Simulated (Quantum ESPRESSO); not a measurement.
# LiH (Fm-3m): functionals and potentials for phonons, part 5 of 6

Wanted: the same phonon run on LiH (Fm-3m) at several levels.

Quantum ESPRESSO 7.5; DFT LDA, scalar-relativistic, plane waves, PseudoDojo norm-conserving pseudopotentials.

So far, mean static dielectric tensor (ions relaxed, fixed cell): step 6 (zone-centre analysis) 14.4; step 11 (PBE PseudoDojo norm-conserving, cell volume +7.7 %) 15.0; step 17 (PBE D3(BJ) GBRV ultrasoft, cell volume -2.4 %, cutoff 45 Ry) 12.9.

The database entry behind the starting cell differs from later determinations by our own check (the deuteride, about 0.2 % short), so it need not match the best structure at ambient conditions.

**21. Linear response at Γ, Wu-Cohen GGA, GBRV ultrasoft**

Level of this step: DFT Wu-Cohen GGA, scalar-relativistic, plane waves, GBRV ultrasoft pseudopotentials (Quantum ESPRESSO).

It starts from a fresh copy of the ground state of step 20.

File ph.in:

```
phonons
 &inputph
    prefix='x',
    outdir='./tmp',
    fildyn='g.dyn',
    tr2_ph=1.0d-18,
    epsil=.true.,
 /
0.000000000000 0.000000000000 0.000000000000
```

On the command line:

```
$ OMP_NUM_THREADS=1 mpirun -n 4 ph.x -nk 4 -in ph.in > ph.out
```

What it wrote:

```text
[banners, grids, parts of the stress and lines that vanish by symmetry left out]
[banner, memory and clock lines left out]
Program PHONON v.7.5

[...]
Exchange-correlation= WC
                           (   1   4  11   4   0   0   0)
[...]
kinetic-energy cut-off    =      45.0000  Ry
     charge density cut-off    =     270.0000  Ry
     convergence threshold     =      1.0E-18
[...]
Exchange-correlation= WC
                           (   1   4  11   4   0   0   0)
[...]
q = (   0.0000000   0.0000000   0.0000000 )
     49 Sym.Ops. (with q -> -q+G )
     G cutoff =  194.4820  (   7991 G-vectors)     FFT grid: ( 27, 27, 27)
     G cutoff =  129.6547  (   4381 G-vectors)  smooth grid: ( 24, 24, 24)
     number of k points=    72
[...]
Mode symmetry, O_h (m-3m)  point group:
[...]
Dielectric constant
[...]
End of electric fields calculation
          Dielectric constant in cartesian axis
[...]
Ey  (        0.00000        1.00688        0.00000 )
      Ez  (       -0.00000        0.00000        1.00688 )
           atom    2  H     Mean Z*:       -1.01537
      Ex  (       -1.01537        0.00000        0.00000 )
      Ey  (        0.00000       -1.01537        0.00000 )
      Ez  (       -0.00000       -0.00000       -1.01537 )
          Effective charges Sum: Mean:       -0.00849
[...]
Effective charges (d Force / dE) in cartesian axis with asr applied:
           atom    1  Li    Mean Z*:        1.01113
[...]
atom    2  H     Mean Z*:       -1.01113
[...]
q = (    0.000000000   0.000000000   0.000000000 )
[...]
freq (    1) =      -0.745427 [THz] =     -24.864760 [cm-1]
     freq (    2) =      -0.745427 [THz] =     -24.864760 [cm-1]
     freq (    3) =      -0.745427 [THz] =     -24.864760 [cm-1]
     freq (    4) =      18.391918 [THz] =     613.488354 [cm-1]
     freq (    5) =      18.391918 [THz] =     613.488354 [cm-1]
     freq (    6) =      18.391918 [THz] =     613.488354 [cm-1]
[...]
Mode symmetry, O_h (m-3m)  point group:
     freq (   1-   3) =        -24.9  [cm-1]   --> T_1u G_15  G_4- I
     freq (   4-   6) =        613.5  [cm-1]   --> T_1u G_15  G_4- I
```

It took 7.9 s on 4 MPI ranks of Arm Neoverse V2, shared host; 31 s of CPU time.

This step gave:

```yaml
miss_of_the_charge_sum_rule: 0.008490 e
largest_acoustic_frequency_at_the_zone_centre_before_the_sum_rule: -24.86 cm⁻¹
highest_optical_zone_centre_mode_no_lo_to_term: 613.5 cm⁻¹
lowest_optical_zone_centre_mode: 613.5 cm⁻¹
mean_high_frequency_dielectric_constant: 4.577
largest_born_charge_in_size_third_of_the_trace: 1.015 e
```

Born charge (rows field, columns displacement), before the sum rule (e), principal values of the symmetric part by kind of site:

| atom | atoms with these values | low | middle | high | mean |
| --- | --- | --- | --- | --- | --- |
| Li1 | 1 | 1.01 | 1.01 | 1.01 | 1.01 |
| H2 | 1 | -1.02 | -1.02 | -1.02 | -1.02 |

In full for Li1:

```
1.01 0.00 0.00
0.00 1.01 0.00
0.00 0.00 1.01
```

The acoustic modes at Γ come out as far as 24.9 cm⁻¹ from zero, where they should vanish, a sizeable error of basis and grid; the Born charges miss their sum rule by 0.0085 e, which is good.

**22. Modes with the sum rule, Wu-Cohen GGA, GBRV ultrasoft**

File dynmat.in:

```
 &input
    fildyn='g.dyn',
    asr='simple',
    fileig='dynmat.eig',
    lperm=.true.,
 /
```

On the command line:

```
$ dynmat.x -in dynmat.in > dynmat.out
```

What it wrote:

```text
[banners, grids, parts of the stress and lines that vanish by symmetry left out]
[banner, memory and clock lines left out]
Program DYNMAT v.7.5

     Reading Dynamical Matrix from file g.dyn
     ...Force constants read
     ...epsilon and Z* read
     A direction for q was not specified:TO-LO splitting will be absent

     Polarizability (A^3 units)
     multiply by 0.456150 for Clausius-Mossotti correction
         4.522568   -0.000000   -0.000000
        -0.000000    4.522568    0.000000
[...]
IR activities are in (D/A)^2/amu units

# mode   [cm-1]    [THz]      IR
    1     -0.00   -0.0000    0.0000
    2     -0.00   -0.0000    0.0000
    3     -0.00   -0.0000    0.0000
    4    613.84   18.4024   26.7990
    5    613.84   18.4024   26.7990
    6    613.84   18.4024   26.7990

Electronic dielectric permittivity tensor (relative, adimensional)
[...]
... with zone-center polar mode contributions
[...]
0.000000   14.123698    0.000000
         0.000000    0.000000   14.123698
```

Elapsed: 0.45 s, on 1 thread.

Read from the output:

```
highest optical zone-centre mode (no LO-TO term) : 613.8 cm⁻¹
lowest optical zone-centre mode                  : 613.8 cm⁻¹
mean static dielectric constant                  : 14.12
```

Unit eigenvectors of the mass-weighted matrix after the sum rule; no LO-TO term. The modes at Γ (shares of kinetic energy by element, %):

| mode | frequency (cm⁻¹) | symmetry | Li % | H % |
| --- | --- | --- | --- | --- |
| 1 | 0.0 | acoustic | 87 | 13 |
| 2 | 0.0 | acoustic | 87 | 13 |
| 3 | 0.0 | acoustic | 87 | 13 |
| 4 | 613.8 | T1u | 13 | 87 |
| 5 | 613.8 | T1u | 13 | 87 |
| 6 | 613.8 | T1u | 13 | 87 |

With Wu-Cohen GGA and GBRV ultrasoft the highest optical mode lies at 614 cm⁻¹, -5.2 % from the first level, in a cell 6.4 % larger.

**23. Check by a frozen phonon, Wu-Cohen GGA, GBRV ultrasoft**

The atoms are moved along one mode, by 0.015 Å at most in any Cartesian component, and the restoring forces give its frequency without the response code: a check of the response kernel of this functional.

File frozen.in:

```
 &control
    calculation='scf',
    prefix='x',
    outdir='./tmp',
    pseudo_dir='./pseudo',
    tprnfor=.true.,
 /
 &system
    ibrav=0,
    nat=2,
    ntyp=2,
    ecutwfc=45.0,
    ecutrho=270.0,
    input_dft='wc',
    occupations='fixed',
    nbnd=4,
 /
 &electrons
    conv_thr=1.0d-11,
    mixing_beta=0.7,
    electron_maxstep=100,
 /
ATOMIC_SPECIES
 Li      6.9400  Li.upf
 H       1.0080  H.upf
CELL_PARAMETERS angstrom
    -1.995372002    0.000000000    1.995372002
     0.000000000    1.995372002    1.995372002
    -1.995372002    1.995372002    0.000000000
ATOMIC_POSITIONS crystal
 Li     0.000545918  -0.000545918   0.000545918
 H      0.496241302   0.503758698   0.496241302
K_POINTS automatic
 12 12 12 0 0 0
```

On the command line:

```
$ OMP_NUM_THREADS=1 mpirun -n 4 pw.x -nk 4 -in frozen.in > frozen.out
```

What it wrote:

```text
[banners, grids, parts of the stress and lines that vanish by symmetry left out]
[banner, memory and clock lines left out]
Program PWSCF v.7.5

[...]
Exchange-correlation= WC
                           (   1   4  11   4   0   0   0)
[...]
kinetic-energy cutoff     =      45.0000  Ry
     charge density cutoff     =     270.0000  Ry
     scf convergence threshold =      1.0E-11
[...]
Exchange-correlation= WC
                           (   1   4  11   4   0   0   0)
[...]
8 Sym. Ops. (no inversion) found
[...]
number of k points=   163
[...]
End of self-consistent calculation
[...]
highest occupied, lowest unoccupied level (ev):     0.7209    3.5508
!    total energy              =     -15.63320474 Ry
[...]
convergence has been achieved in   8 iterations
[...]
atom    1 type  1   force =     0.00081545    0.00000000   -0.00000000
     atom    2 type  2   force =    -0.00081545   -0.00000000    0.00000000
     Total force =     0.001153     Total SCF correction =     0.000000

     XML data file, charge density, pseudopotentials, collected wavefunctions
```

Wall time 1.8 s (4 MPI ranks).

This step gave:

```yaml
frequency_from_the_forces: 614.1 cm⁻¹
frequency_from_linear_response: 613.8 cm⁻¹
```

The forces give 614.1 cm⁻¹ against 613.8 cm⁻¹ from linear response after the sum rule and 613.5 cm⁻¹ before it.

**24. Relaxing the cell and atoms, vdW-DF-cx, GBRV ultrasoft**

The potential files stay those of the level before; they were made for another functional, which input_dft overrides.

This step: DFT vdW-DF-cx, scalar-relativistic, plane waves, GBRV ultrasoft pseudopotentials (Quantum ESPRESSO 7.5).

File relax.in:

```
 &control
    calculation='vc-relax',
    prefix='x',
    outdir='./tmp',
    pseudo_dir='./pseudo',
    tprnfor=.true.,
    tstress=.true.,
    forc_conv_thr=2.0d-05,
    etot_conv_thr=1.0d-07,
    nstep=40,
 /
 &system
    ibrav=0,
    nat=2,
    ntyp=2,
    ecutwfc=54,
    ecutrho=324.0,
    input_dft='vdw-df-cx',
    occupations='fixed',
    nbnd=4,
 /
 &electrons
    conv_thr=1.0d-11,
    mixing_beta=0.7,
    electron_maxstep=100,
 /
 &ions
 /
 &cell
    press_conv_thr=0.2,
 /
ATOMIC_SPECIES
 Li      6.9400  Li.upf
 H       1.0080  H.upf
CELL_PARAMETERS angstrom
    -1.954659371    0.000000000    1.954659371
     0.000000000    1.954659371    1.954659371
    -1.954659371    1.954659371    0.000000000
ATOMIC_POSITIONS crystal
 Li     0.000000000   0.000000000   0.000000000
 H      0.500000000   0.500000000   0.500000000
K_POINTS automatic
 12 12 12 0 0 0
```

On the command line:

```
$ OMP_NUM_THREADS=1 mpirun -n 4 pw.x -nk 4 -in relax.in > relax.out
```

What it wrote:

```text
[banners, grids, parts of the stress and lines that vanish by symmetry left out]
[banner, memory and clock lines left out]
Program PWSCF v.7.5

[...]
Exchange-correlation= VDW-DF-CX
                           (   1   4  27   0   1   0   0)
[...]
kinetic-energy cutoff     =      54.0000  Ry
     charge density cutoff     =     324.0000  Ry
     scf convergence threshold =      1.0E-11
[...]
energy convergence thresh.=      1.0E-07
     force convergence thresh. =      2.0E-05
     press convergence thresh. =      2.0E-01
     Exchange-correlation= VDW-DF-CX
                           (   1   4  27   0   1   0   0)
[...]
48 Sym. Ops., with inversion, found
[...]
number of k points=    72
[...]
End of self-consistent calculation
[...]
highest occupied, lowest unoccupied level (ev):     1.0663    4.1334
[...]
kinetic-energy cutoff     =      54.0000  Ry
     charge density cutoff     =     324.0000  Ry
     scf convergence threshold =      1.0E-13
[...]
press convergence thresh. =      2.0E-01
     Exchange-correlation= VDW-DF-CX
                           (   1   4  27   0   1   0   0)
[...]
48 Sym. Ops., with inversion, found
[...]
number of k points=    72
[...]
End of self-consistent calculation
[...]
highest occupied, lowest unoccupied level (ev):     0.4857    3.6347
!    total energy              =     -15.69561953 Ry
[...]
convergence has been achieved in  11 iterations
[...]
atom    1 type  1   force =     0.00000000    0.00000000    0.00000000
     atom    2 type  2   force =     0.00000000    0.00000000    0.00000000
     Total force =     0.000000     Total SCF correction =     0.000000
[...]
total   stress  (Ry/bohr**3)                   (kbar)     P=        0.07
[...]
XML data file, charge density, pseudopotentials, collected wavefunctions
```

Elapsed: 21 s, on 4 MPI ranks; 84 s of CPU time.

Step by step:

| step | energy less that of the first step (eV) | largest force (eV/Å) | pressure (GPa) | volume (Å³) |
| --- | --- | --- | --- | --- |
| 1 | 0.0000 | 0.0000 | 4.44 | 14.94 |
| 2 | -0.0083 | 0.0000 | 3.40 | 15.28 |
| 3 | -0.0151 | 0.0000 | 2.35 | 15.66 |
| 4 | -0.0210 | 0.0000 | 0.93 | 16.24 |
| 5 | -0.0222 | 0.0000 | 0.06 | 16.64 |
| 6 | -0.0222 | 0.0000 | 0.00 | 16.67 |
| 7 | -0.0222 | 0.0000 | 0.00 | 16.67 |
| 8 | -0.0223 | 0.0000 | 0.01 | 16.67 |

| conventional cell, symmetrised | before | after | change |
| --- | --- | --- | --- |
| a (Å) | 3.909 | 4.055 | +3.7 % |
| b (Å) | 3.909 | 4.055 | +3.7 % |
| c (Å) | 3.909 | 4.055 | +3.7 % |
| volume (Å³/atom) | 7.47 | 8.33 | +11.6 % |

The relaxed structure:

```xyz
2
Lattice="-2.0275 0.0000 2.0275 0.0000 2.0275 2.0275 -2.0275 2.0275 0.0000" Properties=species:S:1:pos:R:3 pbc="T T T"
Li    0.0000    0.0000    0.0000
H    -2.0275    2.0275    2.0275
```

This step gave:

* volume per atom: 8.334 Å³
* pressure: 0.007000 GPa
* gap on the k-mesh: 3.149 eV

The volume changes by +11.6 % from the cell with which this run began.

**25. Ground state, vdW-DF-cx, GBRV ultrasoft**

File scf.in:

```
 &control
    calculation='scf',
    prefix='x',
    outdir='./tmp',
    pseudo_dir='./pseudo',
    tprnfor=.true.,
    tstress=.true.,
 /
 &system
    ibrav=0,
    nat=2,
    ntyp=2,
    ecutwfc=45.0,
    ecutrho=270.0,
    input_dft='vdw-df-cx',
    occupations='fixed',
    nbnd=4,
 /
 &electrons
    conv_thr=1.0d-12,
    mixing_beta=0.7,
    electron_maxstep=100,
 /
ATOMIC_SPECIES
 Li      6.9400  Li.upf
 H       1.0080  H.upf
CELL_PARAMETERS angstrom
    -2.027490005    0.000000000    2.027490005
     0.000000000    2.027490005    2.027490005
    -2.027490005    2.027490005    0.000000000
ATOMIC_POSITIONS crystal
 Li     0.000000000   0.000000000   0.000000000
 H      0.500000000   0.500000000   0.500000000
K_POINTS automatic
 12 12 12 0 0 0
```

On the command line:

```
$ OMP_NUM_THREADS=1 mpirun -n 4 pw.x -nk 4 -in scf.in > scf.out
```

What it wrote:

```text
[banners, grids, parts of the stress and lines that vanish by symmetry left out]
[banner, memory and clock lines left out]
Program PWSCF v.7.5

[...]
Exchange-correlation= VDW-DF-CX
                           (   1   4  27   0   1   0   0)
[...]
kinetic-energy cutoff     =      45.0000  Ry
     charge density cutoff     =     270.0000  Ry
     scf convergence threshold =      1.0E-12
[...]
Exchange-correlation= VDW-DF-CX
                           (   1   4  27   0   1   0   0)
[...]
48 Sym. Ops., with inversion, found
[...]
number of k points=    72
[...]
End of self-consistent calculation
[...]
highest occupied, lowest unoccupied level (ev):     0.4859    3.6349
!    total energy              =     -15.69558758 Ry
[...]
convergence has been achieved in   9 iterations
[...]
atom    1 type  1   force =     0.00000000    0.00000000   -0.00000000
     atom    2 type  2   force =    -0.00000000   -0.00000000    0.00000000
     Total force =     0.000000     Total SCF correction =     0.000000
[...]
total   stress  (Ry/bohr**3)                   (kbar)     P=       -0.01
[...]
XML data file, charge density, pseudopotentials, collected wavefunctions
```

Wall time 15 s (4 MPI ranks).

This step gave:

```
pressure : -0.001 GPa
```

**26. Zone-centre response, vdW-DF-cx, GBRV ultrasoft**

It starts from a fresh copy of the ground state of step 25.

ph.in is that of step 21.

On the command line:

```
$ OMP_NUM_THREADS=1 mpirun -n 4 ph.x -nk 4 -in ph.in > ph.out
```

What it wrote:

```text
[banners, grids, parts of the stress and lines that vanish by symmetry left out]
[banner, memory and clock lines left out]
Program PHONON v.7.5

[...]
Exchange-correlation= VDW-DF-CX
                           (   1   4  27   0   1   0   0)
[...]
kinetic-energy cut-off    =      45.0000  Ry
     charge density cut-off    =     270.0000  Ry
     convergence threshold     =      1.0E-18
[...]
Exchange-correlation= VDW-DF-CX
                           (   1   4  27   0   1   0   0)
[...]
q = (   0.0000000   0.0000000   0.0000000 )
     49 Sym.Ops. (with q -> -q+G )
     G cutoff =  200.7933  (   8393 G-vectors)     FFT grid: ( 30, 30, 30)
     G cutoff =  133.8622  (   4621 G-vectors)  smooth grid: ( 24, 24, 24)
     number of k points=    72
[...]
Mode symmetry, O_h (m-3m)  point group:
[...]
Dielectric constant
[...]
End of electric fields calculation
          Dielectric constant in cartesian axis
[...]
Ey  (        0.00000        1.00211       -0.00000 )
      Ez  (        0.00000       -0.00000        1.00211 )
           atom    2  H     Mean Z*:       -1.01066
      Ex  (       -1.01066        0.00000       -0.00000 )
      Ey  (       -0.00000       -1.01066        0.00000 )
      Ez  (       -0.00000        0.00000       -1.01066 )
          Effective charges Sum: Mean:       -0.00855
[...]
Effective charges (d Force / dE) in cartesian axis with asr applied:
           atom    1  Li    Mean Z*:        1.00639
[...]
atom    2  H     Mean Z*:       -1.00639
[...]
q = (    0.000000000   0.000000000   0.000000000 )
[...]
freq (    1) =       2.394436 [THz] =      79.869781 [cm-1]
     freq (    2) =       2.394436 [THz] =      79.869781 [cm-1]
     freq (    3) =       2.394436 [THz] =      79.869781 [cm-1]
     freq (    4) =      17.756140 [THz] =     592.281061 [cm-1]
     freq (    5) =      17.756140 [THz] =     592.281061 [cm-1]
     freq (    6) =      17.756140 [THz] =     592.281061 [cm-1]
[...]
Mode symmetry, O_h (m-3m)  point group:
     freq (   1-   3) =         79.9  [cm-1]   --> T_1u G_15  G_4- I
     freq (   4-   6) =        592.3  [cm-1]   --> T_1u G_15  G_4- I
```

Elapsed: 28 s, on 4 MPI ranks; 1.8 min of CPU time.

This step gave:

* miss of the charge sum rule: 0.008550 e
* largest acoustic frequency at the zone centre before the sum rule: 79.87 cm⁻¹
* highest optical zone-centre mode (no LO-TO term): 592.3 cm⁻¹
* lowest optical zone-centre mode: 592.3 cm⁻¹
* mean high-frequency dielectric constant: 4.191
* largest Born charge in size (third of the trace): 1.011 e

Born charge (rows field, columns displacement), before the sum rule (e), principal values of the symmetric part by kind of site:

| atom | atoms with these values | low | middle | high | mean |
| --- | --- | --- | --- | --- | --- |
| Li1 | 1 | 1.00 | 1.00 | 1.00 | 1.00 |
| H2 | 1 | -1.01 | -1.01 | -1.01 | -1.01 |

In full for H2:

```
-1.01  0.00  0.00
 0.00 -1.01  0.00
 0.00  0.00 -1.01
```

The acoustic modes at Γ come out as far as 79.9 cm⁻¹ from zero, where they should vanish, a sizeable error of basis and grid or of the response kernel of this functional; the Born charges miss their sum rule by 0.0085 e, which is good.

**27. Modes with the sum rule, vdW-DF-cx, GBRV ultrasoft**

dynmat.in is that of step 22.

On the command line:

```
$ dynmat.x -in dynmat.in > dynmat.out
```

What it wrote:

```text
[banners, grids, parts of the stress and lines that vanish by symmetry left out]
[banner, memory and clock lines left out]
Program DYNMAT v.7.5

     Reading Dynamical Matrix from file g.dyn
     ...Force constants read
     ...epsilon and Z* read
     A direction for q was not specified:TO-LO splitting will be absent

     Polarizability (A^3 units)
     multiply by 0.484609 for Clausius-Mossotti correction
         4.232171    0.000000   -0.000000
         0.000000    4.232171    0.000000
[...]
IR activities are in (D/A)^2/amu units

# mode   [cm-1]    [THz]      IR
    1     -0.00   -0.0000    0.0000
    2     -0.00   -0.0000    0.0000
    3      0.00    0.0000    0.0000
    4    586.57   17.5850   26.5482
    5    586.57   17.5850   26.5482
    6    586.57   17.5850   26.5482

Electronic dielectric permittivity tensor (relative, adimensional)
[...]
... with zone-center polar mode contributions
[...]
0.000000   14.063346    0.000000
         0.000000    0.000000   14.063346
```

Run time: 0.45 s. Hardware: 1 thread.

Numbers from this step:

```yaml
highest_optical_zone_centre_mode_no_lo_to_term: 586.6 cm⁻¹
lowest_optical_zone_centre_mode: 586.6 cm⁻¹
mean_static_dielectric_constant: 14.06
```

Unit eigenvectors of the mass-weighted matrix after the sum rule; no LO-TO term. Modes at Γ, with each element's share of the kinetic energy:

| mode | frequency (cm⁻¹) | symmetry | Li % | H % |
| --- | --- | --- | --- | --- |
| 1 | 0.0 | acoustic | 87 | 13 |
| 2 | 0.0 | acoustic | 87 | 13 |
| 3 | 0.0 | acoustic | 87 | 13 |
| 4 | 586.6 | T1u | 13 | 87 |
| 5 | 586.6 | T1u | 13 | 87 |
| 6 | 586.6 | T1u | 13 | 87 |

With vdW-DF-cx and GBRV ultrasoft the highest optical mode lies at 587 cm⁻¹, -9.4 % from the first level, in a cell 11.6 % larger.

[end of part 5 of 6]

[Host names and launcher messages were left out of these logs when they were recorded.]

[Logs are printed without paths, hosts, clocks, repeated set-up lines and the standing remarks that a program may print on its own settings, such as how far it seeks lower states.]

[Hosts, paths, dates, database ids (printed as entryN), source tags and the programs' standing remarks are cut or masked in the printed files.]
